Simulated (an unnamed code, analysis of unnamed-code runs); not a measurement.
# Migration in LiPF6 (R-3): Li_i by the interstitialcy path, charge +1, part 2 of 5

Wanted: path and barrier of a jump of Li in LiPF6 (R-3) at charge +1. The case: Li_i by the interstitialcy path, in a cell of 64 host atoms with 1 Li put in.

unnamed code; plane-wave PAW DFT, r2SCAN; nudged elastic band between two relaxed defect structures at fixed charge in a uniform background.

So far: Set-up; Relaxation of the start point, charge +1.

**3. Relaxation of the end point, charge +1**

Level of this step: plane-wave PAW DFT, r2SCAN; relaxation of all atoms of a defect supercell at fixed charge in a uniform background (unnamed code).

The end point is relaxed in the same cell and settings, so that the two energies compare. Atoms more than 3.2 Å from the middle of the hop start where the first relaxation left them, the nearer ones on or close to their ideal places, with small random displacements.

Input file qp1.end/input.yaml:

```yaml
crystal:
  lattice:
    - [4.84217186, 2.79562926, 8.42567687]
    - [-4.84217186, 2.79562926, 8.42567687]
    - [0.0, -5.59125843, 8.42567691]
  atoms:
    - { symbol: Li, position: [0.2454384, 0.24592379, 0.24650624] }
    - { symbol: P, position: [-0.00167959, -0.00120187, -0.00061716] }
    - { symbol: F, position: [0.33917975, 0.44130876, 0.10884832] }
[... 7 atom lines left out ...]
    - { symbol: F, position: [0.33917975, 0.44130876, 0.60884832] }
[... 8 atom lines left out ...]
    - { symbol: F, position: [0.44130876, 0.60884832, 0.33917975] }
    - { symbol: F, position: [0.10884832, 0.83917975, 0.44130876] }
[... 1 atom line left out ...]
    - { symbol: F, position: [0.39115168, 0.66082025, 0.05869124] }
    - { symbol: F, position: [0.16082025, 0.55869124, 0.39115168] }
[... 1 atom line left out ...]
    - { symbol: P, position: [0.0, 0.5, 0.5] }
[... 10 atom lines left out ...]
    - { symbol: F, position: [0.60884832, 0.33917975, 0.44130876] }
    - { symbol: F, position: [0.55869124, 0.39115168, 0.16082025] }
[... 11 atom lines left out ...]
    - { symbol: P, position: [0.5, 0.5, 0.0] }
[... 7 atom lines left out ...]
    - { symbol: P, position: [0.5, 0.5, 0.5] }
[... 6 atom lines left out ...]
    - { symbol: Li, position: [0.25, 0.75, 0.25] }
total_charge: 1
basis:
  ecutwfc: 500
  xc_grid: 2
hamiltonian:
  xc: r2scan
kpoints:
  mp_grid: { grid: [1, 1, 1], shift: [0.25, 0.25, 0.25] }
scf:
  occupations: { method: fixed }
  max_iter: 100
output:
  forces: true
relax:
  f_tol: 0.015
  max_steps: 70
  random_displacement: { amplitude: 0.01, seed: 1923 }
```

Run with:

```
> dft run input.yaml --threads 8 --pin off --max-ram 14131MiB --backend cpu --events-out ev --progress --plain --runs-dir out
```

Numbers of over 12 decimals in the logs are rounded to 6 here.

Output:

```text
[...]
Crystal: 65 atoms, lattice volume = 684.346 Å³
Basis set: ecut = 500 eV, 17359 PW (Γ), exchange–correlation on 150×150×150 points (8 copies of the dense FFT grid, shifted against one another)
Bands: 266, of which v1, the nominal top of the filled ones, is band 201 counted from 1 (200 counted from 0)
Symmetry: 1 space group operations
k-points: 1
[...]
SCF iter   1: F=—  HF=-46842.173698 eV  |F-HF|=—  |Δ(HF+E_count)|=         —  Δρ=1.43e-2  dr2=1.14e0  dr2_τ=3.53e0  ethr=1.77e-3  ⟨swp⟩=6.0  Hψ=970  notcnv=0  defer=63
[...]
SCF iter   6: F=-46843.420553 eV  HF=-46843.420550 eV  |F-HF|=2.15e-6  |Δ(HF+E_count)|=   2.93e-6  Δρ=3.09e-5  dr2=4.02e-6  dr2_τ=6.68e-7  ethr=1.40e-9  ⟨swp⟩=4.0  Hψ=1035  notcnv=0
SCF 1 converged in 6 iterations: F = -46843.420553 eV  dr2 = 4.02e-6
[...]
atom  65  Li     0.00035702    -0.00114162     0.00191896
  max |Σ_I F_I| component: 1.31e-3 eV/Å
--- Relaxed structure (6 steps of the walk, 6 accepted, 0 SCFs on fresh bases) ---
  F+E_penalty+E_count = -46844.91703846 eV   max|allowed force component| = 1.121e-2 eV/Å
  atoms:
    - { symbol: Li, position: [0.253849, 0.253267, 0.254178] }
    - { symbol: P, position: [-0.000504, -0.001240, -0.000204] }
    - { symbol: F, position: [0.336440, 0.444176, 0.106077] }
    [... 7 atoms left out ...]
    - { symbol: F, position: [0.336610, 0.446739, 0.607606] }
    [... 8 atoms left out ...]
    - { symbol: F, position: [0.447477, 0.606580, 0.336880] }
    - { symbol: F, position: [0.111718, 0.838154, 0.439483] }
    [... 1 atom left out ...]
    - { symbol: F, position: [0.389435, 0.662663, 0.056569] }
    - { symbol: F, position: [0.163251, 0.551686, 0.393729] }
    [... 12 atoms left out ...]
    - { symbol: F, position: [0.607342, 0.335864, 0.447739] }
    - { symbol: F, position: [0.552533, 0.392655, 0.163509] }
    [... 19 atoms left out ...]
    - { symbol: P, position: [0.500995, 0.500239, 0.501255] }
    [... 6 atoms left out ...]
    - { symbol: Li, position: [0.261026, 0.723922, 0.258793] }
[key lines of the parts left out:]
SCF converged after 2 iterations
Free energy (F): -46844.917038 eV
Fermi energy:    -0.190533 eV
```

The job ended after 28 s (8 threads of Arm Neoverse V2, shared host; peak memory 1.6 GiB; 3.4 min of CPU time).

Relaxation path:

```csv
step,energy less that of the first step (eV),largest force component (eV/Å)
1,0.0000,4.3727
2,-0.7536,2.9882
3,-1.4369,0.2900
4,-1.4950,0.1389
5,-1.4965,0.0112
6,-1.4965,0.0112
```

The atoms that moved most (Å, from the sites as typed, ahead of the random displacement):

```csv
atom,dx,dy,dz,length
Li9,-0.019,0.394,-0.097,0.406
Li33,-0.324,-0.215,-0.096,0.401
Li17,0.003,-0.003,0.221,0.221
Li65,0.178,-0.091,-0.053,0.207
Li1,0.004,0.002,0.197,0.197
Li25,0.088,0.066,0.011,0.111
Li49,0.018,-0.104,0.011,0.106
Li41,-0.093,0.042,0.010,0.102
```

Neighbours of Li65 at the end:

```csv
atom,distance (Å)
F24,1.924
F20,1.939
F23,1.969
F21,2.089
F22,2.132
F19,2.176
Li17,3.071
F38,3.251
F11,3.283
```

Numbers from this step:

| Quantity | Value |
| --- | --- |
| free energy | -46844.9170 eV |
| r.m.s. move of the farther half of the atoms | 0.03585 Å |
| largest move from the ideal geometry of this structure, a common shift of the far atoms taken out | 0.2299 Å |

The relaxation gained 1.496 eV and ended with a largest force component of 0.011 eV/Å. The end lies within 1 meV of the start.

(Part 2 of 5 ends here.)

[Logs are printed without paths, hosts, clocks, repeated set-up lines and the standing remarks that a program may print on its own settings, such as how far it seeks lower states.]

[Hosts, paths, dates, database ids (printed as entryN), source tags and the programs' standing remarks are cut or masked in the printed files.]
